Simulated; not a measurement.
# Charge state 0 of V_F in MgF2 (P4_2/mnm), part 2 of 2

How does the lattice of MgF2 (P4_2/mnm) respond to V_F at charge 0, and which states lie at the filling edge? The model is a cell of 96 host atoms with 1 F taken out.

Plane-wave PAW DFT, PBEsol; relaxation and single points of a defect supercell.

So far: The starting structure; Relaxing the atoms, PBEsol.

## Step 3: Single point on the relaxed structure

Level of this step: plane-wave PAW DFT, PBEsol; single point of a neutral defect supercell on the structure relaxed with PBEsol; PAW set soft_1.

The relaxed structure is kept and the sampling changed to a 2×2×2 shifted mesh. This run also reports how far each state near the gap is spread, and the spin density at the nuclei.

The sampling is now a 2×2×2 shifted mesh.

Input file q0_M1.point/input.yaml:

```yaml
crystal:
  checkpoint: "../q0_M1.relax.run"
  host: checkpoint
basis:
  ecutwfc: 420
  xc_grid: 2
hamiltonian:
  xc: pbesol
  pseudopotentials: { kind: paw, paw: { folder: soft_1 }, xc_functional: pbe }
kpoints:
  mp_grid: { grid: [2, 2, 2], shift: [0.5, 0.5, 0.5] }
magnetization:
  spin_polarized: true
  initial_magnetization: 1
  spin_locking: { lock_magnetization: hard }
scf:
  occupations: { method: fermi_dirac, width: 0.01 }
  max_iter: 100
output:
  forces: true
  eigenvalues: true
  charged_corrections:
    epsilon: [2.03, 2.03, 2.06]
    static_epsilon: [5.73, 5.73, 4.84]
    defect_position: [0.5, 0.5, 0.651731]
  eigenstates: { localisation: true }
  populations: true
  efg: {}
checkpoint:
  read: "../q0_M1.relax.run"
  write: "../q0_M1.point.run"
  compress: false
  write_wavefunctions: false
  write_every: 100000
```

On the command line:

```sh
dft run input.yaml --threads 4 --pin off --max-ram 15073MiB --backend cpu --events-out ev --progress --plain --runs-dir out
```

Numbers of over 12 decimals in the logs are rounded to 6 here.

The program printed:

```text
[...]
crystal.checkpoint: the structure is that of <dir>, a `relax` run, at its step 5: its result, under pbesol at a charge of 0 e; 95 atoms read, 0 with a starting moment; crystal.structure_sha256 for this input is
[...]
Crystal: 95 atoms, lattice volume = 1055.056 Å³
Basis set: ecut = 420 eV, 20593 PW (Γ), exchange–correlation on 150×150×180 points (8 copies of the dense FFT grid, shifted against one another)
Bands: 476, of which v1, the nominal top of the filled ones, is band 381 counted from 1 (380 counted from 0)
Symmetry: 1 space group operations
[...]
k-points: 4 of 8 (time reversal used)
[...]
Starting moments: Σ|m| = 1 μB on 95 of 95 sites; this step starts from the density that it was given
[...]
iter 1 solved again at ethr=8.94e-8 eV; its pass at ethr=3.10e-3 eV (dr2=6.81e-4 eV) is discarded
[...]
SCF iter   6: F=-111769.934499 eV  HF=-111769.934499 eV  |F-HF|=1.01e-8  |Δ(HF+E_count)|=   5.66e-9  Δρ=9.39e-7 (↑9.39e-7 ↓9.09e-7)  dr2=2.14e-8  dr2_m=7.98e-11  M=1.000 μB ∫|m|=1.013 μB  ethr=1.18e-11  ⟨swp⟩=3.5  Hψ=10991  notcnv=0
SCF 1 converged in 6 iterations: F = -111769.934499 eV  dr2 = 2.14e-8
[...]
SCF converged after 6 iterations
Stability checked in part: among states of this total moment the steps that led to this state did not find it unstable. No probe was made; neither looks for a lower state of another moment (fixed_total_moment; see scf.lower_state_search)
Magnetization: 1.0000 μB (381.0000 up, 380.0000 down)
Absolute magnetization: 1.0102 μB (∫|ρ↑−ρ↓|, with the PAW one-centre terms)
[...]
Per-site moments (μB) at R_I (Å): [(0.000228014, 0.821757), (4.7918026212098096e-5, 0.820418), (3.725408892080566e-5, 0.820993), [... 92 left out ...]
Free energy (F): -111769.934499 eV
[...]
Internal energy: -111769.934499 eV  (E = F + TS)
E sigma→0 (E₀):  -111769.934499 eV
Fermi energy:    7.987428 (↑ 8.400872, ↓ 5.366508) eV
[...]
--- Forces (eV/Å), atoms counted from 1 ---
  atom   1  Mg    -0.00196316    -0.00191550     0.00227773
  atom   2  Mg     0.00179013     0.00161315     0.00100330
  [... 11 atoms left out ...]
  atom  14  Mg    -0.01131399    -0.01186932     0.02156302
  [... 5 atoms left out ...]
  atom  20  F     -0.00775040     0.00170238    -0.00480598
  [... 3 atoms left out ...]
  atom  24  F      0.00117881    -0.00818687    -0.00459892
  [... 18 atoms left out ...]
  atom  43  F      0.00796861    -0.00398692    -0.00634611
  atom  44  F      0.00585639    -0.00176123     0.00494565
  [... 34 atoms left out ...]
  atom  79  F     -0.00803219    -0.00129224     0.00619789
  [... 3 atoms left out ...]
  atom  83  F     -0.00188027    -0.00821836     0.00560245
  [... 1 atom left out ...]
  atom  85  Mg    -0.00929557    -0.00955368    -0.02066871
  [... 1 atom left out ...]
  atom  87  Mg     0.02220205     0.02196100    -0.00010873
  [... 1 atom left out ...]
  atom  89  F      0.01187976     0.01264985    -0.00004186
  [... 6 atoms left out ...]
  max |Σ_I F_I| component: 3.88e-5 eV/Å
--- PAW observables at the nuclei: V_zz in 10²¹ V/m², potentials from the cell's mean, atoms counted from 1 ---
  [... 26 lines on atoms farther from the defect left out ...]
  atom  14  Mg V_zz =    +1.164258   η = 0.0933   by run symmetry: allowed
            electrostatic potential = -1099.941199 V   contact ρ = 7791.216944 e/Å³   contact ρ_s (e/Å³): all electrons +1.246051, valence +1.233976
  [... 10 lines on atoms farther from the defect left out ...]
  atom  20  F  V_zz =    -4.892810   η = 0.3297   by run symmetry: allowed
[...]
atom  24  F  V_zz =    -4.892911   η = 0.3297   by run symmetry: allowed
[...]
atom  43  F  V_zz =    -5.022834   η = 0.3598   by run symmetry: allowed
[...]
atom  44  F  V_zz =    -5.022574   η = 0.3593   by run symmetry: allowed
[...]
atom  79  F  V_zz =    -4.893602   η = 0.3302   by run symmetry: allowed
[...]
atom  83  F  V_zz =    -4.893446   η = 0.3300   by run symmetry: allowed
[...]
atom  85  Mg V_zz =    +1.162839   η = 0.0899   by run symmetry: allowed
[...]
atom  87  Mg V_zz =    -0.968644   η = 0.5658   by run symmetry: allowed
[...]
atom  89  F  V_zz =    -5.476234   η = 0.4890   by run symmetry: allowed
[...]
--- Band table (eV; the first three rows and the last of 8) ---
[...]
[... further k-points left out ...]
--- Löwdin populations: 95 sites ---
  site symbol       q [e]    m [muB]
     0     Mg      8.3443     0.0003
     1     Mg      8.3444     0.0002
  [... 11 atoms left out ...]
    13     Mg      8.4950     0.1800
  [... 5 atoms left out ...]
    19      F      7.7784     0.0092
  [... 3 atoms left out ...]
    23      F      7.7784     0.0092
  [... 18 atoms left out ...]
    42      F      7.7787     0.0088
    43      F      7.7787     0.0088
  [... 34 atoms left out ...]
    78      F      7.7784     0.0092
  [... 3 atoms left out ...]
    82      F      7.7784     0.0092
  [... 1 atom left out ...]
    84     Mg      8.4951     0.1802
  [... 1 atom left out ...]
    86     Mg      8.5100     0.1978
  [... 1 atom left out ...]
    88      F      7.7788     0.0179
  [... 6 atoms left out ...]
  spilling = 0.004648 (of n_electrons = 761.000000)
```

Elapsed: 5.8 min, on 4 threads of Arm Neoverse V2, shared host; peak memory 8.7 GiB; 23 min of CPU time.

Under PBEsol at a 2×2×2 shifted mesh the largest force component on this structure is 0.02 eV/Å.

From eigenstates.tsv, first k-point; energies on the run's zero. The participation number counts the atoms that a state is spread over, of 95; bands count from 0.

| spin | band | energy (eV) | occupation | participation | largest share on | share |
| --- | --- | --- | --- | --- | --- | --- |
| down | 374 | 1.783 | 1.00 | 44.5 | F53 | 0.03 |
| down | 375 | 1.790 | 1.00 | 49.9 | F81 | 0.06 |
| down | 376 | 1.815 | 1.00 | 44.1 | F9 | 0.05 |
| down | 377 | 1.823 | 1.00 | 46.4 | F46 | 0.04 |
| down | 378 | 1.890 | 1.00 | 60.9 | F67 | 0.02 |
| down | 379 | 2.088 | 1.00 | 62.3 | F17 | 0.02 |
| down | 380 | 8.645 | 0.00 | 19.1 | Mg87 | 0.12 |
| down | 381 | 9.749 | 0.00 | 51.7 | Mg87 | 0.06 |
| down | 382 | 10.745 | 0.00 | 83.8 | F21 | 0.02 |
| down | 383 | 11.029 | 0.00 | 65.0 | F42 | 0.03 |
| down | 384 | 11.074 | 0.00 | 55.8 | Mg14 | 0.03 |
| up | 375 | 1.789 | 1.00 | 50.1 | F81 | 0.05 |
| up | 376 | 1.812 | 1.00 | 43.4 | F9 | 0.05 |
| up | 377 | 1.819 | 1.00 | 45.9 | F30 | 0.04 |
| up | 378 | 1.887 | 1.00 | 60.1 | F67 | 0.03 |
| up | 379 | 2.085 | 1.00 | 61.9 | F17 | 0.02 |
| up | 380 | 7.285 | 1.00 | 8.1 | Mg87 | 0.20 |
| up | 381 | 9.472 | 0.00 | 90.4 | Mg85 | 0.02 |
| up | 382 | 10.682 | 0.00 | 85.3 | Mg85 | 0.03 |
| up | 383 | 10.947 | 0.00 | 55.5 | F42 | 0.04 |
| up | 384 | 10.972 | 0.00 | 45.3 | Mg14 | 0.06 |
| up | 385 | 11.180 | 0.00 | 61.2 | F33 | 0.03 |

Under PBEsol at the first k-point of a 2×2×2 shifted mesh, the highest filled state is spin up, spread over 8 of 95 atoms, and the lowest empty one, 1.36 eV above it, is spin down, spread over 19 of 95 atoms.

Valence electrons by atom (Löwdin), nearest atoms first, with the excess over far atoms of the same element, which can also hold differences between inequivalent host sites (the log counts sites from 0):

| atom | distance from the centre (Å) | electrons | excess |
| --- | --- | --- | --- |
| Mg87 | 1.99 | 8.510 | 0.166 |
| Mg14 | 2.02 | 8.495 | 0.151 |
| Mg85 | 2.02 | 8.495 | 0.151 |
| F89 | 2.55 | 7.779 | 0.002 |
| F24 | 2.82 | 7.778 | 0.002 |
| F20 | 2.82 | 7.778 | 0.002 |
| F83 | 2.82 | 7.778 | 0.002 |
| F43 | 2.82 | 7.779 | 0.002 |

The atoms' spheres hold 0.18 of the 1 μB, none over 0.02 μB.

Isotropic hyperfine couplings from the contact spin densities (Fermi contact term with core polarisation, no dipolar part), the largest:

| atom | isotope | distance from the centre (Å) | contact spin density (e/Å³) | A (MHz) |
| --- | --- | --- | --- | --- |
| F89 | 19F | 2.55 | 0.620 | 386.4 |
| F72 | 19F | 2.83 | 0.329 | 204.9 |
| F71 | 19F | 2.83 | 0.329 | 204.8 |
| F44 | 19F | 2.82 | 0.328 | 204.8 |
| F43 | 19F | 2.82 | 0.328 | 204.7 |
| F83 | 19F | 2.82 | 0.313 | 195.2 |
| F79 | 19F | 2.82 | 0.313 | 195.2 |
| F24 | 19F | 2.82 | 0.313 | 195.1 |
| F20 | 19F | 2.82 | 0.313 | 195.1 |
| F22 | 19F | 3.08 | 0.199 | 124.4 |

## Step 4: Outcome

```
charge                                                                 : 0
total moment                                                           : 1.00 μB, locked in the input
energy gained in the first finished relaxation of this state as set up : 0.99 eV, from the randomly displaced start
largest displacement from the ideal sites                              : 0.03 Å
atoms nearest to the centre                                            : Mg 1.99, Mg 2.02, Mg 2.02, F 2.55, F 2.82, F 2.82, F 2.82, F 2.82, F 2.82, F 2.82, F 2.83, F 2.83 Å
highest filled state at the first k-point                              : spin up, spread over 8 of 95 atoms
lowest empty state at the first k-point                                : 1.36 eV above it, spin down, spread over 19 of 95 atoms
largest contact hyperfine coupling                                     : 386 MHz (19F, F89)
```

In words: At charge 0 the cell relaxes by 0.99 eV from its start (a figure that depends in part on that start) in its first finished relaxation; after the last one (PBEsol) atoms stand up to 0.03 Å from the ideal sites; at the first k-point the highest filled state is spread over 8 of 95 atoms and the lowest empty one lies 1.36 eV above it. place-levels (PBEsol) holds charge 0 at 1 μB, and puts (+1/0) at 5.31 eV and (0/−1) at 6.33 eV above the valence top, with a gap of 6.89 eV. The energy fell by 0.990 eV from the randomly displaced start; against the sites as typed, F89 ends farthest off, by 0.03 Å, once the mean shift is taken out. Keep in mind: PBEsol makes the gap too small and tends to spread out bound carriers.

[Logs are printed without paths, hosts, clocks, repeated set-up lines and the standing remarks that a program may print on its own settings, such as how far it seeks lower states.]

[Hosts, paths, dates, database ids (printed as entryN), source tags and the programs' standing remarks are cut or masked in the printed files.]

[A defect's name tells the site on which it was built; relaxed atoms can leave that site.]

[For some hosts the program warned that the k-mesh of the response run may be too coarse for force constants and the static dielectric constant; such warnings are not shown here.]
